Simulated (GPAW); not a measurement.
# Bands by layer and vacuum level of monolayer T-GeI2, part 2 of 3

Aim: the bands that angle-resolved photoemission would see on monolayer T-GeI2, and the vacuum level. Spin–orbit coupling is left out of the bands unless a step names it.

GPAW 26.7.0; DFT, PBEsol, PAW datasets of GPAW, plane waves, scalar-relativistic.

So far, gap on the k-mesh (eV): step 2 (the crystal that the slab is cut from) 1.78.

## 3. Relaxing the atoms

System of this step: GeI2. The cell holds 3 atoms: 2 I and 1 Ge. Its edges and angles: a = 4.130 Å, b = 4.130 Å, c = 18.395 Å, α = 90.0°, β = 90.0°, γ = 120.0°. It derives from GeI2. How the cell was made: sheets cut from a layered crystal; 1 sheet. Regions: L1, 1 atom (1 I); L2, 1 atom (1 Ge); L3, 1 atom (1 I). Vacuum lies along c.

The cut or typed positions aren't at rest, and spectra shift with geometry, so the relaxation comes first.

File run.py:

```python
import json
import numpy as np
from ase import Atoms
from ase.parallel import paropen
from gpaw import GPAW, PW, FermiDirac, Mixer, MixerDif, setup_paths
from ase.constraints import FixAtoms
from ase.optimize import BFGS

setup_paths.insert(0, '.')
atoms = Atoms(['I', 'Ge', 'I'],
              cell=[[4.13, 0.0, 0.0], [-2.065, 3.576685, 0.0], [0.0, 0.0, 18.395]],
              scaled_positions=[[0.333333, 0.666667, 0.592281], [0.0, 0.0, 0.5], [0.666667, 0.333333, 0.407719]],
              pbc=(True, True, True))
params = dict(mode=PW(420),
              xc='PBEsol',
              kpts={'size': (6, 6, 1), 'gamma': True},
              occupations=FermiDirac(0.02),
              nbands=-8,
              maxiter=200,
              txt='gs.txt',
              mixer=Mixer(0.05, 8, 80))
atoms.calc = calc = GPAW(**params)
opt = BFGS(atoms, trajectory='relax.traj', logfile='relax.log')
done = opt.run(fmax=0.03, steps=45)
atoms.get_potential_energy()
ef = calc.get_fermi_level()
nk, ns = len(calc.get_ibz_k_points()), calc.get_number_of_spins()
out = dict(free=atoms.get_potential_energy(force_consistent=True), ef=ef, nel=calc.get_number_of_electrons(), cell=atoms.cell[:], frac=atoms.get_scaled_positions(wrap=False),
           eig=[[calc.get_eigenvalues(k, s) for k in range(nk)] for s in range(ns)], forces=atoms.get_forces(apply_constraint=False), done=bool(done))
out['v'] = calc.get_electrostatic_potential().mean(axis=(0, 1))
with paropen('out.json', 'w') as f:
    json.dump(out, f, default=lambda a: a.tolist())
```

Started as:

```sh
$ gpaw-setup -f PBEsol I > setup.log
$ gpaw-setup -f PBEsol Ge > setup.log
$ OMP_NUM_THREADS=1 mpirun -n 4 gpaw python run.py > run.log
```

Numbers of over 12 decimals in the logs are rounded to 6 here.

The log of the run:

```text
__  _  _
 | _ |_)|_||  |
 |__||  | ||/\| - 26.7.0

units:  Angstrom and eV
cores:  4
OpenMP: True

Versions:

Paths:

Git-hashes:

OMP_NUM_THREADS: 1

Environment variables:
  GPAW_CPUPY:          False
  GPAW_DEBUG:          False
  GPAW_MPI_BACKEND:    cgpaw
  GPAW_MPI_OPTIONS:    None
  GPAW_NO_C_EXTENSION: False
  GPAW_NO_GPU_MPI:     False
  GPAW_TRACE:          False
  GPAW_USE_GPUS:       False

Input parameters:
  mode=PW(ecut=420.0),
  kpts=MonkhorstPack(size=(6, 6, 1), gamma=True),
  maxiter=200,
  mixer=Pulay(name='pulay', nmaxold=8, beta=0.05, weight=80, sigma=0.015, g_ss=None),
  nbands=-8,
  occupations=Occupations(name='fermi-dirac', width=0.02, fixmagmom=False),
  xc=XC(name='PBEsol')

Diagonalizing LCAO Hamiltonian
Converting LCAO to pw mode

         I

       Ge

             I

Atoms  # Å, Bohr magnetons
|   | symbol |         x |        y |         z |    initial magnetic moments |
|---|--------|-----------|----------|-----------|-----------------------------|
| 0 |      I | -0.000002 | 2.384458 | 10.895009 | ( 0.0000,  0.0000,  0.0000) |
| 1 |     Ge |  0.000000 | 0.000000 |  9.197500 | ( 0.0000,  0.0000,  0.0000) |
| 2 |      I |  2.065002 | 1.192227 |  7.499991 | ( 0.0000,  0.0000,  0.0000) |

Unit cell  # Å
| periodic |         x |        y |         z |   lengths |     angles |
|----------|-----------|----------|-----------|-----------|------------|
|      yes |  4.130000 | 0.000000 |  0.000000 |  4.130000 |  90.000000 |
|      yes | -2.065000 | 3.576685 |  0.000000 |  4.130000 |  90.000000 |
|      yes |  0.000000 | 0.000000 | 18.395000 | 18.395000 | 119.999999 |

Number of symmetries: 2
Symmetry operations  # r_c * U_cc + t_c -> r_c
|   | kind |            matrix            |
|---|------|------------------------------|
| 0 |  E   |  1, 0, 0,  0, 1, 0,  0, 0, 1 |
| 1 |  i   | -1, 0, 0,  0,-1, 0,  0, 0,-1 |

BZ-sampling:
  Number of BZ points: 36
  Number of IBZ points: 20

  Monkhorst-Pack size: [6, 6, 1]
  Monkhorst-Pack shift: [0.083333, 0.083333, 0.0]

K-points  # in reciprocal-cell coordinates
|     |                                coordinates |     weight |
|-----|--------------------------------------------|------------|
|   0 | (  0.00000000,   0.00000000,   0.00000000) | 0.02777778 |
|   1 | (  0.00000000,   0.16666667,   0.00000000) | 0.05555556 |
|   2 | (  0.00000000,   0.33333333,   0.00000000) | 0.05555556 |
|   3 | (  0.00000000,   0.50000000,   0.00000000) | 0.02777778 |
|   4 | (  0.16666667,  -0.33333333,   0.00000000) | 0.05555556 |
|   5 | (  0.16666667,  -0.16666667,   0.00000000) | 0.05555556 |
|   6 | (  0.16666667,   0.00000000,   0.00000000) | 0.05555556 |
|   7 | (  0.16666667,   0.16666667,   0.00000000) | 0.05555556 |
|   8 | (  0.16666667,   0.33333333,   0.00000000) | 0.05555556 |
|   9 | (  0.16666667,   0.50000000,   0.00000000) | 0.05555556 |
| ... |                                            |            |
|  19 | (  0.50000000,   0.50000000,   0.00000000) | 0.02777778 |

Plane wave coefficients: 5338
Cutoff: 420.0 eV

Spin-components: 1 (collinear spins)
Bands:           17
Projectors:      15
Spin-degeneracy: 2
Datatype:        complex128

  Storage: CPU
  Wave functions: 28_598_080 bytes (7_149_520 per core)
  Projectors: 37_009_280 bytes (9_252_320 per core)

Parallelization:
  kpt:    4
  domain: 1
  band:   1

Density:
  Valence electrons: 18.0
  Components: 1
  Grid points: [20 20 90]
  Charge: 0.0  # |e|

Potential:
  Grid points: [20 20 90]

species:
  I:
    name:    Iodine
    Z:       53.0
    valence: 7
    core:    46
    charge:  0.0  # [|e|]
    compensation charges:
      type: gauss
      rc: 0.37  # [Å]
      lmax: 2
    cutoffs:
      filter: 2.06  # [Å]
      core: 2.90  # [Å]
    projectors
    | kind |    occ | energy [eV] | rcut [Å] |
    |------|--------|-------------|----------|
    |   5s |  2.000 |     -17.423 |    1.164 |
    |   5p |  5.000 |      -7.100 |    1.164 |
    |    s |        |       9.788 |    1.164 |
    |    p |        |      20.112 |    1.164 |
    |    d |        |       0.000 |    1.164 |

    Using partial waves for I as LCAO basis

  Ge:
    name:    Germanium
    Z:       32.0
    valence: 4
    core:    28
    charge:  0.0  # [|e|]
    compensation charges:
      type: gauss
      rc: 0.32  # [Å]
      lmax: 2
    cutoffs:
      filter: 1.77  # [Å]
      core: 3.42  # [Å]
    projectors
    | kind |    occ | energy [eV] | rcut [Å] |
    |------|--------|-------------|----------|
    |   4s |  2.000 |     -11.738 |    1.005 |
    |   4p |  2.000 |      -3.898 |    1.005 |
    |    s |        |      15.473 |    1.005 |
    |    p |        |      23.314 |    1.005 |
    |    d |        |       0.000 |    1.005 |

    Using partial waves for Ge as LCAO basis

Reference energy: -443975.760505  # eV

eigensolver:
  PPCG
  Converge bands: occupied
  niter=2

density mixing:
  Pulay-Mixer
  Linear mixing parameters: 0.05
  Old densities: 8
  Fourier metric: weight=80, sigma=0.015

occupation numbers:
  Fermi-Dirac:
    width: 0.0200  # eV

poisson solver:
  ecut: 3360.0  # eV

xc functional:
  name: PBEsol with 2 nearest neighbor stencil

Initialization done in: 2.530 s

convergence criteria:
- Maximum [total energy] change in last 3 cyles: 0.0005 eV / valence electron
- Maximum integral of absolute [dens]ity change: 0.0001 electrons / valence electron
- Maximum integral of absolute [eigenst]ate change: 4e-08 eV^2 / valence electron
maximum number of iterations: 200

SCF iterations
|iter     |     time |      energy | eigst |  dens |
|---------|----------|-------------|-------|-------|
|iter:   1|       0s |   -9.341128 | -0.76 |       |
|iter:   2|       1s |   -9.340024 | -2.55 | -1.43 |
|iter:   3|       2s |   -9.322160 | -3.33 | -1.47 |
|iter:   4|       2s |   -9.322153 | -3.71 | -1.65 |
|iter:   5|       3s |   -9.320154c| -3.91 | -1.82 |
|iter:   6|       4s |   -9.320447c| -4.46 | -2.21 |
|iter:   7|       5s |   -9.319798c| -4.87 | -2.50 |
|iter:   8|       5s |   -9.319776c| -5.90 | -3.12 |
|iter:   9|       6s |   -9.319769c| -6.38 | -3.30 |
|iter:  10|       7s |   -9.319769c| -7.35 | -4.10c|
|iter:  11|       7s |   -9.319769c| -7.47c| -4.28c|

Converged in 11 steps
SCF loop duration: 7.018 s (0.638 s/step)
Energy contributions relative to reference atoms: (reference = -443975.760505)

Energy contributions:
  Kinetic:          19.232956
  Coulomb:         -18.655555
  Zero:             -0.035203
  External:          0.000000
  Xc:               -9.861967
  Entropy:          -0.000000
  Spinorbit:         0.000000
  ----------------------------
  Free energy:      -9.319769
  Extrapolated:     -9.319769

dipole moment: (-6.803872, -11.784652, 0.000735)  # |e|*Ang

Fermi level: -0.859
Eigenvalues  # (at kpt = [0.000, 0.000, 0.000])
| band index |      eig [eV] | occ [0-2] |
|------------|---------------|-----------|
|          0 |       -15.386 |     2.000 |
|          1 |       -14.487 |     2.000 |
|          2 |        -8.912 |     2.000 |
|          3 |        -4.022 |     2.000 |
|          4 |        -3.453 |     2.000 |
|          5 |        -3.453 |     2.000 |
|          6 |        -3.194 |     2.000 |
|          7 |        -3.194 |     2.000 |
|          8 |        -2.730 |     2.000 |
|          9 |        -0.135 |     0.000 |
|         10 |         0.543 |     0.000 |
|         11 |         0.543 |     0.000 |
|         12 |         2.874 |     0.000 |
|         13 |         3.214 |     0.000 |
|         14 |         3.892 |     0.000 |
|         15 |         4.726 |     0.000 |
[...]
Gap: 2.007 eV
Transition (v -> c):
  (s=0, k=5, n=8, [0.17, -0.17, 0.00]) -> (s=0, k=0, n=9, [0.00, 0.00, 0.00])
Direct/indirect transitions are different
Direct gap: 2.466 eV
Transition at: (s=0, k=5, n=8, [0.17, -0.17, 0.00])

Forces  # eV/Ang
|        x |        y |        z |
|----------|----------|----------|
|  0.00001 | -0.00000 |  0.31782 |  # I    0
|  0.00000 |  0.00000 |  0.00000 |  # Ge   1
| -0.00001 |  0.00000 | -0.31782 |  # I    2

Force computation time: 0.099  # s

         I

       Ge

             I

Atoms  # Å, Bohr magnetons
|   | symbol |         x |        y |         z |    initial magnetic moments |
|---|--------|-----------|----------|-----------|-----------------------------|
| 0 |      I | -0.000002 | 2.384458 | 10.899549 | ( 0.0000,  0.0000,  0.0000) |
| 1 |     Ge |  0.000000 | 0.000000 |  9.197500 | ( 0.0000,  0.0000,  0.0000) |
| 2 |      I |  2.065002 | 1.192227 |  7.495451 | ( 0.0000,  0.0000,  0.0000) |

Unit cell  # Å
| periodic |         x |        y |         z |   lengths |     angles |
|----------|-----------|----------|-----------|-----------|------------|
|      yes |  4.130000 | 0.000000 |  0.000000 |  4.130000 |  90.000000 |
|      yes | -2.065000 | 3.576685 |  0.000000 |  4.130000 |  90.000000 |
|      yes |  0.000000 | 0.000000 | 18.395000 | 18.395000 | 119.999999 |

Initialization done in: 0.260 s

convergence criteria:
- Maximum [total energy] change in last 3 cyles: 0.0005 eV / valence electron
- Maximum integral of absolute [dens]ity change: 0.0001 electrons / valence electron
- Maximum integral of absolute [eigenst]ate change: 4e-08 eV^2 / valence electron
maximum number of iterations: 200

SCF iterations
|iter     |     time |      energy | eigst |  dens |
|---------|----------|-------------|-------|-------|
|iter:   1|       8s |   -9.322651c| -5.05 |       |
|iter:   2|       8s |   -9.322629c| -6.66 | -3.12 |
|iter:   3|       9s |   -9.322565c| -6.06 | -3.18 |
|iter:   4|      10s |   -9.322551c| -6.71 | -3.50 |
|iter:   5|      10s |   -9.322548c| -7.01 | -3.85 |
|iter:   6|      11s |   -9.322547c| -7.41c| -3.78 |
|iter:   7|      12s |   -9.322547c| -8.29c| -4.48c|

Converged in 7 steps
SCF loop duration: 4.237 s (0.605 s/step)
Energy contributions relative to reference atoms: (reference = -443975.760505)

Energy contributions:
  Kinetic:          18.919338
  Coulomb:         -18.398502
  Zero:             -0.034297
  External:          0.000000
  Xc:               -9.809087
  Entropy:          -0.000000
  Spinorbit:         0.000000
  ----------------------------
  Free energy:      -9.322547
  Extrapolated:     -9.322547

dipole moment: (-6.803760, -11.784459, 0.001252)  # |e|*Ang

Fermi level: -0.859
Eigenvalues  # (at kpt = [0.000, 0.000, 0.000])
| band index |      eig [eV] | occ [0-2] |
|------------|---------------|-----------|
[...]
Gap: 2.017 eV
Transition (v -> c):
  (s=0, k=5, n=8, [0.17, -0.17, 0.00]) -> (s=0, k=0, n=9, [0.00, 0.00, 0.00])
Direct/indirect transitions are different
Direct gap: 2.470 eV
Transition at: (s=0, k=5, n=8, [0.17, -0.17, 0.00])

Forces  # eV/Ang
|        x |        y |        z |
|----------|----------|----------|
|  0.00001 | -0.00000 |  0.29705 |  # I    0
|  0.00000 |  0.00000 |  0.00000 |  # Ge   1
| -0.00001 |  0.00000 | -0.29705 |  # I    2

Force computation time: 0.100  # s

         I

       Ge

             I

Atoms  # Å, Bohr magnetons
|   | symbol |         x |        y |         z |    initial magnetic moments |
|---|--------|-----------|----------|-----------|-----------------------------|
| 0 |      I |  0.000000 | 2.384457 | 10.964488 | ( 0.0000,  0.0000,  0.0000) |
| 1 |     Ge | -0.000000 | 0.000000 |  9.197500 | ( 0.0000,  0.0000,  0.0000) |
| 2 |      I |  2.065000 | 1.192228 |  7.430512 | ( 0.0000,  0.0000,  0.0000) |

Unit cell  # Å
| periodic |         x |        y |         z |   lengths |     angles |
|----------|-----------|----------|-----------|-----------|------------|
|      yes |  4.130000 | 0.000000 |  0.000000 |  4.130000 |  90.000000 |
|      yes | -2.065000 | 3.576685 |  0.000000 |  4.130000 |  90.000000 |
|      yes |  0.000000 | 0.000000 | 18.395000 | 18.395000 | 119.999999 |

Initialization done in: 0.260 s

convergence criteria:
- Maximum [total energy] change in last 3 cyles: 0.0005 eV / valence electron
- Maximum integral of absolute [dens]ity change: 0.0001 electrons / valence electron
- Maximum integral of absolute [eigenst]ate change: 4e-08 eV^2 / valence electron
maximum number of iterations: 200

SCF iterations
|iter     |     time |      energy | eigst |  dens |
|---------|----------|-------------|-------|-------|
|iter:   1|      12s |   -9.363241 | -2.73 |       |
|iter:   2|      13s |   -9.358196 | -4.31 | -1.95 |
|iter:   3|      14s |   -9.344385 | -3.75 | -2.01 |
|iter:   4|      14s |   -9.341127 | -4.35 | -2.31 |
|iter:   5|      15s |   -9.340557c| -4.64 | -2.73 |
|iter:   6|      16s |   -9.340234c| -4.98 | -2.59 |
|iter:   7|      17s |   -9.340232c| -6.61 | -3.31 |
|iter:   8|      17s |   -9.340227c| -6.56 | -3.34 |
|iter:   9|      18s |   -9.340226c| -7.56c| -3.89 |
|iter:  10|      19s |   -9.340226c| -8.32c| -4.17c|

Converged in 10 steps
SCF loop duration: 6.806 s (0.681 s/step)
Energy contributions relative to reference atoms: (reference = -443975.760505)

Energy contributions:
  Kinetic:          14.857452
  Coulomb:         -15.081431
  Zero:             -0.031163
  External:          0.000000
  Xc:               -9.085084
  Entropy:          -0.000000
  Spinorbit:         0.000000
  ----------------------------
  Free energy:      -9.340226
  Extrapolated:     -9.340226

dipole moment: (-6.804320, -11.785428, 0.000784)  # |e|*Ang

Fermi level: -0.879
Eigenvalues  # (at kpt = [0.000, 0.000, 0.000])
| band index |      eig [eV] | occ [0-2] |
|------------|---------------|-----------|
[...]
|          9 |        -0.043 |     0.000 |
|         10 |         0.533 |     0.000 |
|         11 |         0.533 |     0.000 |
|         12 |         2.879 |     0.000 |
|         13 |         3.227 |     0.000 |
|         14 |         3.904 |     0.000 |
|         15 |         4.542 |     0.000 |
|         16 |         5.332 |     0.000 |

Gap: 2.151 eV
Transition (v -> c):
  (s=0, k=6, n=8, [0.17, 0.00, 0.00]) -> (s=0, k=0, n=9, [0.00, 0.00, 0.00])
Direct/indirect transitions are different
Direct gap: 2.517 eV
Transition at: (s=0, k=6, n=8, [0.17, 0.00, 0.00])

Forces  # eV/Ang
|        x |        y |        z |
|----------|----------|----------|
|  0.00000 | -0.00000 | -0.01822 |  # I    0
|  0.00000 |  0.00000 |  0.00000 |  # Ge   1
| -0.00000 |  0.00000 |  0.01822 |  # I    2

Force computation time: 0.106  # s
```

The job ended after 24 s (4 MPI ranks of Intel Xeon Platinum 8259CL at 2.50GHz (Skylake/Cascade Lake), shared host).

The steps of the relaxation:

| step | energy less that of the first step (eV) | largest force (eV/Å) |
| --- | --- | --- |
| 1 | 0.0000 | 0.3178 |
| 2 | -0.0028 | 0.2970 |
| 3 | -0.0205 | 0.0182 |

The atoms that moved most (Å):

| atom | dx | dy | dz | length |
| --- | --- | --- | --- | --- |
| I3 | 0.000 | 0.000 | -0.069 | 0.069 |
| I1 | 0.000 | 0.000 | 0.069 | 0.069 |

The relaxed structure:

```xyz
3
Lattice="4.1300 0.0000 0.0000 -2.0650 3.5767 0.0000 0.0000 0.0000 18.3950" Properties=species:S:1:pos:R:3
I     0.0000    2.3845   10.9645
Ge    0.0000    0.0000    9.1975
I     2.0650    1.1922    7.4305
```

Numbers from this step:

| Quantity | Value |
| --- | --- |
| free energy | -9.340 eV |
| Fermi energy | -0.8787 eV |
| gap on the k-mesh | 2.151 eV |
| ionisation potential, upper face | 5.676 eV |
| upper vacuum level less the lowest empty level (Kohn–Sham affinity) | 3.525 eV |
| ionisation potential, lower face | 5.676 eV |

The relaxation ends 6.8 meV an atom lower, with a reported largest force of 0.018 eV/Å.

(Continued in part 3 of 3.)

[Logs are printed without paths, hosts, clocks, repeated set-up lines and the standing remarks that a program may print on its own settings, such as how far it seeks lower states.]

[Hosts, paths, dates, database ids (printed as entryN), source tags and the programs' standing remarks are cut or masked in the printed files.]

[Maps of the electrostatic potential energy from the unnamed code leave out the sawtooth potential of an applied field or a dipole correction, so their vacuum need not be flat; work functions include it.]
